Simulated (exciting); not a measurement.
# RbCl: the Cl L₂,₃ edge from the Bethe–Salpeter equation

Wanted: the near-edge spectrum and the bound core excitons at the Cl L₂,₃ edge of RbCl.

Calculated with exciting sodium; X-ray absorption, core-level Bethe-Salpeter equation, exchange and statically screened direct term, Tamm-Dancoff, all-electron LAPW+lo PBE.

The database entry behind the starting cell differs from later determinations by our own check (about 0.5 % short), so it need not match the best structure at ambient conditions.

**1. The structure**

The structure is cubic, space group Fm-3m (No. 225). Conventional cell: a = 6.548 Å, b = 6.548 Å, c = 6.548 Å, α = 90.00°, β = 90.00°, γ = 90.00°. Nearest to Rb lie 6 Cl at 3.27 Å. Nearest to Cl lie 6 Rb at 3.27 Å. Farther neighbours and most contacts between anions are not listed.

Structure file:

```cif
data_structure
_symmetry_space_group_name_H-M 'P 1'
_symmetry_Int_Tables_number 1
_cell_length_a 4.6301
_cell_length_b 4.6301
_cell_length_c 4.6301
_cell_angle_alpha 60.000
_cell_angle_beta 60.000
_cell_angle_gamma 60.000
_cell_volume 70.19
loop_
_atom_site_label
_atom_site_type_symbol
_atom_site_fract_x
_atom_site_fract_y
_atom_site_fract_z
_atom_site_occupancy
Rb1 Rb 0.00000 0.00000 0.00000 1
Cl2 Cl 0.50000 0.50000 0.50000 1
```

Differences between curves are given as r.m.s. difference over r.m.s. height.

**2. Ground state**

The species files are the program's own, with muffin-tin radii set in the input.

input.xml reads:

```
<input>
  <title>RbCl</title>
  <structure speciespath="." autormt="false" epslat="1.0e-5">
    <crystal>
      <basevect>0.0000000000 6.1869633309 6.1869633309</basevect>
      <basevect>6.1869633309 0.0000000000 6.1869633309</basevect>
      <basevect>6.1869633309 6.1869633309 0.0000000000</basevect>
    </crystal>
    <species speciesfile="Rb.xml" rmt="2.464">
      <atom coord="0.0000000000 0.0000000000 0.0000000000"/>
    </species>
    <species speciesfile="Cl.xml" rmt="2.300">
      <atom coord="0.5000000000 0.5000000000 0.5000000000"/>
    </species>
  </structure>
  <groundstate do="fromscratch" xctype="GGA_PBE" ngridk="4 4 4" rgkmax="7" gmaxvr="14" nempty="8" swidth="0.001" maxscl="100" epsengy="1e-5"/>
</input>
```

On the command line:

```sh
$ OMP_NUM_THREADS=1 mpirun -n 4 exciting
```

Numbers of over 12 decimals in the logs are rounded to 6 here.

What it wrote:

```text
EXCITING SODIUM started
********************************************************************************
* Ground-state run starting from atomic densities                              *
********************************************************************************
+ Starting initialization                                                      +
[... lattice and species ...]
 Spin treatment                             :    spin-unpolarised
 Number of Bravais lattice symmetries       :      48
[...]
+ Self-consistent loop stopped                                                 +
 STATE.OUT is written
********************************************************************************
* Groundstate module stopped                                                   *
********************************************************************************
 Total time spent (seconds)                 :        21.88
- CAUTION! Warnings have been written in file WARNING.OUT !                    -
| EXCITING SODIUM stopped                                                      =
[key lines of the parts left out:]
Total energy                               :     -3443.12543437
Fermi energy                               :         0.06263041
```

It took 24 s on 4 MPI ranks of Intel Xeon at 2.70GHz, shared host.

The warnings file holds hints only, no warning.

The mesh shows a gap of 5.10 eV. Core levels (Dirac, from the valence top):

| atom | level | energy (eV) |
| --- | --- | --- |
| Cl | 1s1/2 | -2741.4 |
| Cl | 2s1/2 | -243.2 |
| Cl | 2p1/2 | -183.2 |
| Cl | 2p3/2 | -181.5 |

**3. A richer basis for the empty states**

Each species file gets more local orbitals, built from u and its energy derivative at 0.15 Ha and u at 0.9 Ha.

input.xml is that of step 2.

SPECIES.xml, added lines reads:

```
<lo l="L">  <!-- L = 0, 1, 2 -->
  <wf matchingOrder="0" trialEnergy="0.1500" searchE="false"/>
  <wf matchingOrder="1" trialEnergy="0.1500" searchE="false"/>
  <wf matchingOrder="0" trialEnergy="0.9000" searchE="false"/>
</lo>
```

On the command line:

```sh
$ OMP_NUM_THREADS=1 mpirun -n 4 exciting
```

What it wrote:

```text
EXCITING SODIUM started
********************************************************************************
* Ground-state run starting from atomic densities                              *
********************************************************************************
+ Starting initialization                                                      +
[... lattice and species ...]
 Spin treatment                             :    spin-unpolarised
 Number of Bravais lattice symmetries       :      48
[...]
+ Self-consistent loop stopped                                                 +
 STATE.OUT is written
********************************************************************************
* Groundstate module stopped                                                   *
********************************************************************************
 Total time spent (seconds)                 :        23.31
- CAUTION! Warnings have been written in file WARNING.OUT !                    -
| EXCITING SODIUM stopped                                                      =
[key lines of the parts left out:]
Total energy                               :     -3443.12579167
Fermi energy                               :         0.06276459
```

Elapsed: 26 s, on 4 MPI ranks.

Against the first ground state the total energy moves by -5 meV an atom and the gap by -0.04 eV.

**4. Screening, kernels and BSE for Cl atom 2**

The absorber has 6 Rb at 3.27 Å (octahedral, site symmetry m-3m).

input.xml, as its differences from that of step 3:

```diff
@@ -15,3 +15,19 @@
   </structure>
-  <groundstate do="fromscratch" xctype="GGA_PBE" ngridk="4 4 4" rgkmax="7" gmaxvr="14" nempty="8" swidth="0.001" maxscl="100" epsengy="1e-5"/>
+  <groundstate do="skip" xctype="GGA_PBE" ngridk="4 4 4" rgkmax="7" gmaxvr="14" nempty="8" swidth="0.001" maxscl="100" epsengy="1e-5"/>
+  <xs xstype="BSE" ngridk="3 3 3" ngridq="3 3 3" vkloff="0.097 0.273 0.493" rgkmax="7" nempty="35" gqmax="3" lmaxapwwf="5" lmaxemat="3" broad="0.01654" tevout="true">
+    <energywindow intv="6.411 8.090" points="456"/>
+    <screening screentype="full" nempty="56"/>
+    <BSE xas="true" xasspecies="2" xasatom="1" xasedge="L23" bsetype="singlet" nstlxas="1 31"/>
+    <qpointset>
+      <qpoint>0 0 0</qpoint>
+    </qpointset>
+    <plan>
+      <doonly task="xsgeneigvec"/>
+      <doonly task="writepmatxs"/>
+      <doonly task="scrgeneigvec"/>
+      <doonly task="scrwritepmat"/>
+      <doonly task="screen"/>
+      <doonly task="scrcoulint"/>
+    </plan>
+  </xs>
 </input>
```

input.xml for the exchange start (cutoff and plan only) reads:

```
  gqmax="2.5"
  <plan>
    <doonly task="exccoulint"/>
  </plan>
```

input.xml for the last start (plan only) reads:

```
  <plan>
    <doonly task="bse"/>
  </plan>
```

On the command line:

```sh
$ OMP_NUM_THREADS=1 mpirun -n 4 exciting
$ OMP_NUM_THREADS=1 mpirun -n 4 exciting
$ OMP_NUM_THREADS=4 exciting
```

What it wrote:

```text
| EXCITING SODIUM started for task xsgeneigvec ( 301)                          =
One-shot GS runs for BSE calculations
One-shot GS runs for k+qmt/2 grids
Info(xsgeneigvec): Generating eigenvectors for Q-point      1
Info(xsgeneigvec): Generation of eigenvectors finished
| EXCITING SODIUM started for task writepmatxs ( 320)                          =
Info(writepmatxs): Momentum matrix elements finished
| EXCITING SODIUM started for task scrgeneigvec ( 401)                         =
One-shot GS runs for BSE calculations
One-shot GS runs for k+qmt/2 grids
[...]
Info(setup_bse_block): Setting up RR part of hamiltonian
Info(setup_bse_block): Singlet spin state
Info(bse): Diagonalizing RR Hamiltonian (TDA)
Info(bse): Invoking Lapack routine ZHEEVR
      5022 eigen solutions found in the interval:
         i1=       1 i2=    5022
Info(bse): Writing excition energies and oscillator strengths to text file.
Info(makespectrum_dist): Making spectrum using formula for coupling with time reversed AR basis.
Info(makespectrum_dist): Using formalism for vanishing momentum transfer.
Info(writederived): Writing quantities derived from the macroscopic dielectric function.
Info(bselauncher): Spectrum finished for iqmt=  1
Info(bselauncher): All done for BSE type singlet
```

Run time: 17 min. Hardware: 4 MPI ranks.

Wall time by task: xsgeneigvec 4.9 s, writepmatxs 5.4 s, scrgeneigvec 2.6 s, scrwritepmat 3.3 s, screen 12 s, scrcoulint 79 s, exccoulint 12 min, bse 3.1 min.

The Cl L₂,₃ spectrum of Cl atom 2 (energy from the Kohn–Sham onset, core level to the lowest empty state found on the meshes used, 186.45 eV; the ground-state mesh sets it, and the shifted mesh has its lowest transition 0.47 eV above it; Im ε scaled to the maximum of the singlet run; cut below the end of the band set):

| E (eV) | Im ε |
| --- | --- |
| -4.0 | 0.02 |
| -3.5 | 0.03 |
| -3.0 | 0.04 |
| -2.5 | 0.05 |
| -2.0 | 0.09 |
| -1.5 | 0.18 |
| -1.0 | 0.19 |
| -0.5 | 0.32 |
| 0.0 | 0.35 |
| 0.5 | 0.36 |
| 1.0 | 0.48 |
| 1.5 | 0.61 |
| 2.0 | 0.58 |
| 2.5 | 0.49 |
| 3.0 | 0.51 |
| 3.5 | 0.55 |
| 4.0 | 0.52 |
| 4.5 | 0.54 |
| 5.0 | 0.71 |
| 5.5 | 0.95 |
| 6.0 | 0.88 |
| 6.5 | 0.86 |
| 7.0 | 0.96 |
| 7.5 | 0.98 |
| 8.0 | 0.84 |
| 8.5 | 0.67 |
| 9.0 | 0.62 |
| 9.5 | 0.61 |
| 10.0 | 0.59 |
| 10.5 | 0.66 |
| 11.0 | 0.74 |
| 11.5 | 0.64 |
| 12.0 | 0.64 |
| 12.5 | 0.68 |
| 13.0 | 0.66 |
| 13.5 | 0.64 |
| 14.0 | 0.64 |
| 14.5 | 0.63 |
| 15.0 | 0.63 |
| 15.5 | 0.62 |
| 16.0 | 0.59 |
| 16.5 | 0.53 |
| 17.0 | 0.49 |
| 17.5 | 0.48 |
| 18.0 | 0.47 |
| 18.5 | 0.45 |
| 19.0 | 0.40 |
| 19.5 | 0.36 |
| 20.0 | 0.35 |
| 20.5 | 0.35 |
| 21.0 | 0.31 |
| 21.5 | 0.31 |
| 22.0 | 0.34 |

Maxima (height): 1.6 eV (0.61), 3.5 eV (0.56), 5.6 eV (0.96), 7.2 eV (1.00), 11.0 eV (0.75), 12.7 eV (0.68) and 13.8 eV (0.65); 1 lower ones aren't listed.

The Hamiltonian has 5022 rows. The lowest groups of eigenvalues and the brightest ones, on the scale above (the program counts from the shifted mesh's onset, 0.47 eV higher). Core spinors bring spin-forbidden partners, so dark means forbidden by spin or by symmetry, and the shifted mesh splits states that symmetry would keep together:

| energy (eV) | states within 10 meV | relative strength |
| --- | --- | --- |
| -1.449 | 4 | 1.00 |
| -0.570 | 4 | 0.10 |
| -0.405 | 3 | 0.42 |
| -0.394 | 1 | 0.13 |
| -0.316 | 2 | 0.42 |
| -0.305 | 4 | 0.55 |
| 1.893 | 4 | 0.68 |
| 5.325 | 4 | 0.70 |
| 10.189 | 4 | 0.54 |
| 10.839 | 3 | 0.82 |
| 12.540 | 6 | 0.53 |

**5. Independent particles**

input.xml, as its differences from that of step 4:

```diff
@@ -19,3 +19,3 @@
     <screening screentype="full" nempty="56"/>
-    <BSE xas="true" xasspecies="2" xasatom="1" xasedge="L23" bsetype="singlet" nstlxas="1 31"/>
+    <BSE xas="true" xasspecies="2" xasatom="1" xasedge="L23" bsetype="IP" nstlxas="1 31"/>
     <qpointset>
@@ -24,8 +24,3 @@
     <plan>
-      <doonly task="xsgeneigvec"/>
-      <doonly task="writepmatxs"/>
-      <doonly task="scrgeneigvec"/>
-      <doonly task="scrwritepmat"/>
-      <doonly task="screen"/>
-      <doonly task="scrcoulint"/>
+      <doonly task="bse"/>
     </plan>
```

On the command line:

```sh
$ OMP_NUM_THREADS=4 exciting
```

What it wrote:

```text
| EXCITING SODIUM started for task bse ( 445)                                  =
Info(bselauncher): Init time:    0.798213
Info(bselauncher): Setting up and diagonalizing BSE Hamiltonian.
Info(bselauncher): Using momentum transfer vectors from list :   1 to  1
Info(bselauncher): Distributing qmt-points over   1 processes.
Info(bselauncher): BSE type: IP
Info(bselauncher): Momentum transfer list index: iqmt=  1
Info(bselauncher): Momentum transfer: vqmtl=   0.000   0.000   0.000
Info(bse): Inspecting occupations...
Info(setranges_modxs): Number of non-reduced k-points:       27
[...]
highest unoccupied state:  39
  Opening gap with a scissor of:      0.000/H      0.000/eV
Info(select_transitions): Number of participating transitions:    5022
Info(bse): Selecting transitions...
Info(bse):bsegap (eV):   186.912729
Info(bse): IP requested, nothing much to do
Info(bse): Writing excition energies and oscillator strengths to text file.
Info(makespectrum_dist): Making spectrum using formula for coupling with time reversed AR basis.
Info(makespectrum_dist): Using formalism for vanishing momentum transfer.
Info(writederived): Writing quantities derived from the macroscopic dielectric function.
Info(bselauncher): Spectrum finished for iqmt=  1
Info(bselauncher): All done for BSE type IP
```

It took 3 s on 4 threads.

Maxima (height): 5.0 eV (0.25), 10.0 eV (0.77), 17.7 eV (0.83), 20.2 eV (0.87) and 21.9 eV (0.68). Against the singlet run the r.m.s. difference is 62 %. Moving the earlier curve by +8.0 eV leaves 25 %. The highest maximum lies at 20.2 eV (0.87), against 7.2 eV (1.00).

**6. Exchange alone**

input.xml, as its differences from that of step 5:

```diff
@@ -19,3 +19,3 @@
     <screening screentype="full" nempty="56"/>
-    <BSE xas="true" xasspecies="2" xasatom="1" xasedge="L23" bsetype="IP" nstlxas="1 31"/>
+    <BSE xas="true" xasspecies="2" xasatom="1" xasedge="L23" bsetype="RPA" nstlxas="1 31"/>
     <qpointset>
```

On the command line:

```sh
$ OMP_NUM_THREADS=4 exciting
```

What it wrote:

```text
| EXCITING SODIUM started for task bse ( 445)                                  =
Info(bselauncher): Init time:    0.802777
Info(bselauncher): Setting up and diagonalizing BSE Hamiltonian.
Info(bselauncher): Using momentum transfer vectors from list :   1 to  1
Info(bselauncher): Distributing qmt-points over   1 processes.
Info(bselauncher): BSE type: RPA
Info(bselauncher): Momentum transfer list index: iqmt=  1
Info(bselauncher): Momentum transfer: vqmtl=   0.000   0.000   0.000
Info(bse): Inspecting occupations...
Info(setranges_modxs): Number of non-reduced k-points:       27
[...]
Info(setup_bse_block): Setting up RR part of hamiltonian
Info(setup_bse_block): Using RPA approximation
Info(bse): Diagonalizing RR Hamiltonian (TDA)
Info(bse): Invoking Lapack routine ZHEEVR
      5022 eigen solutions found in the interval:
         i1=       1 i2=    5022
Info(bse): Writing excition energies and oscillator strengths to text file.
Info(makespectrum_dist): Making spectrum using formula for coupling with time reversed AR basis.
Info(makespectrum_dist): Using formalism for vanishing momentum transfer.
Info(writederived): Writing quantities derived from the macroscopic dielectric function.
Info(bselauncher): Spectrum finished for iqmt=  1
Info(bselauncher): All done for BSE type RPA
```

Elapsed: 3.1 min, on 4 threads.

Maxima (height): 5.0 eV (0.23), 10.0 eV (0.72), 17.7 eV (0.83), 20.3 eV (0.90) and 21.9 eV (0.71). The spectrum differs from the independent-particle run by 4 % r.m.s.

**7. Direct term alone**

input.xml, as its differences from that of step 6:

```diff
@@ -19,3 +19,3 @@
     <screening screentype="full" nempty="56"/>
-    <BSE xas="true" xasspecies="2" xasatom="1" xasedge="L23" bsetype="RPA" nstlxas="1 31"/>
+    <BSE xas="true" xasspecies="2" xasatom="1" xasedge="L23" bsetype="triplet" nstlxas="1 31"/>
     <qpointset>
```

On the command line:

```sh
$ OMP_NUM_THREADS=4 exciting
```

What it wrote:

```text
| EXCITING SODIUM started for task bse ( 445)                                  =
Info(bselauncher): Init time:    0.722969
Info(bselauncher): Setting up and diagonalizing BSE Hamiltonian.
Info(bselauncher): Using momentum transfer vectors from list :   1 to  1
Info(bselauncher): Distributing qmt-points over   1 processes.
Info(bselauncher): BSE type: triplet
Info(bselauncher): Momentum transfer list index: iqmt=  1
Info(bselauncher): Momentum transfer: vqmtl=   0.000   0.000   0.000
Info(bse): Inspecting occupations...
[...]
Info(setup_bse_block): Setting up RR part of hamiltonian
Info(setup_bse_block): Triplet spin state
Info(bse): Diagonalizing RR Hamiltonian (TDA)
Info(bse): Invoking Lapack routine ZHEEVR
      5022 eigen solutions found in the interval:
         i1=       1 i2=    5022
Info(bse): Writing excition energies and oscillator strengths to text file.
Info(makespectrum_dist): Making spectrum using formula for coupling with time reversed AR basis.
Info(makespectrum_dist): Using formalism for vanishing momentum transfer.
Info(writederived): Writing quantities derived from the macroscopic dielectric function.
Info(bselauncher): Spectrum finished for iqmt=  1
Info(bselauncher): All done for BSE type triplet
```

The job ended after 3 min (4 threads).

Maxima (height): 1.5 eV (0.66), 5.5 eV (1.02), 7.2 eV (1.01), 10.9 eV (0.74) and 12.7 eV (0.67); 3 lower ones aren't listed. Against the singlet run the r.m.s. difference is 5 %. The highest maximum lies at 5.5 eV (1.02), against 7.2 eV (1.00).

**8. Another input**

In this try the input is made faulty on purpose, to show what that does.

input.xml, as its differences from that of step 7:

```diff
@@ -18,4 +18,4 @@
     <energywindow intv="6.411 8.090" points="456"/>
-    <screening screentype="full" nempty="56"/>
-    <BSE xas="true" xasspecies="2" xasatom="1" xasedge="L23" bsetype="triplet" nstlxas="1 31"/>
+    <screening screentype="full" nempty="8"/>
+    <BSE xas="true" xasspecies="2" xasatom="1" xasedge="L23" bsetype="singlet" nstlxas="1 31"/>
     <qpointset>
@@ -24,3 +24,6 @@
     <plan>
-      <doonly task="bse"/>
+      <doonly task="scrgeneigvec"/>
+      <doonly task="scrwritepmat"/>
+      <doonly task="screen"/>
+      <doonly task="scrcoulint"/>
     </plan>
```

input.xml for the last start (plan only) reads:

```
  <plan>
    <doonly task="bse"/>
  </plan>
```

On the command line:

```sh
$ OMP_NUM_THREADS=1 mpirun -n 4 exciting
$ OMP_NUM_THREADS=4 exciting
```

What it wrote:

```text
| EXCITING SODIUM started for task scrgeneigvec ( 401)                         =
One-shot GS runs for BSE calculations
One-shot GS runs for k+qmt/2 grids
Info(xsgeneigvec): Generating eigenvectors for Q-point      1
Using screening GS parameters.
Info(xsgeneigvec): Generation of eigenvectors finished
| EXCITING SODIUM started for task scrwritepmat ( 420)                         =
Info(writepmatxs): Momentum matrix elements finished
Info(scrwritepmat): Momentum matrix elements for screening finished
| EXCITING SODIUM started for task screen ( 430)                               =
[...]
Info(setup_bse_block): Setting up RR part of hamiltonian
Info(setup_bse_block): Singlet spin state
Info(bse): Diagonalizing RR Hamiltonian (TDA)
Info(bse): Invoking Lapack routine ZHEEVR
      5022 eigen solutions found in the interval:
         i1=       1 i2=    5022
Info(bse): Writing excition energies and oscillator strengths to text file.
Info(makespectrum_dist): Making spectrum using formula for coupling with time reversed AR basis.
Info(makespectrum_dist): Using formalism for vanishing momentum transfer.
Info(writederived): Writing quantities derived from the macroscopic dielectric function.
Info(bselauncher): Spectrum finished for iqmt=  1
Info(bselauncher): All done for BSE type singlet
```

It took 4.3 min on 4 MPI ranks.

The input has a fault: far too few empty states in the screening. The spectrum differs from the singlet run by 15 % r.m.s. The highest maximum lies at 5.3 eV (1.11), against 7.2 eV (1.00). The first bright state moves from -1.45 to -1.54 eV. Too few states underscreen, so the attraction is too strong.

| E (eV) | first run | this run |
| --- | --- | --- |
| -4.0 | 0.02 | 0.03 |
| -3.0 | 0.04 | 0.05 |
| -2.0 | 0.09 | 0.12 |
| -1.0 | 0.19 | 0.22 |
| 0.0 | 0.35 | 0.42 |
| 1.0 | 0.48 | 0.63 |
| 2.0 | 0.58 | 0.65 |
| 3.0 | 0.51 | 0.64 |
| 4.0 | 0.52 | 0.65 |
| 5.0 | 0.71 | 0.98 |
| 6.0 | 0.88 | 0.92 |
| 7.0 | 0.96 | 1.03 |
| 8.0 | 0.84 | 0.78 |
| 9.0 | 0.62 | 0.60 |
| 10.0 | 0.59 | 0.59 |
| 11.0 | 0.74 | 0.66 |
| 12.0 | 0.64 | 0.61 |
| 13.0 | 0.66 | 0.58 |
| 14.0 | 0.64 | 0.57 |
| 15.0 | 0.63 | 0.56 |
| 16.0 | 0.59 | 0.51 |
| 17.0 | 0.49 | 0.42 |
| 18.0 | 0.47 | 0.41 |
| 19.0 | 0.40 | 0.34 |
| 20.0 | 0.35 | 0.30 |
| 21.0 | 0.31 | 0.27 |
| 22.0 | 0.34 | 0.30 |

(Continued in part 2 of 2.)

[Banner, clock and machine lines of the logs are left out without a mark of their own.]

[Logs are printed without paths, hosts, clocks, repeated set-up lines and the standing remarks that a program may print on its own settings, such as how far it seeks lower states.]

[Hosts, paths, dates, database ids (printed as entryN), source tags and the programs' standing remarks are cut or masked in the printed files.]
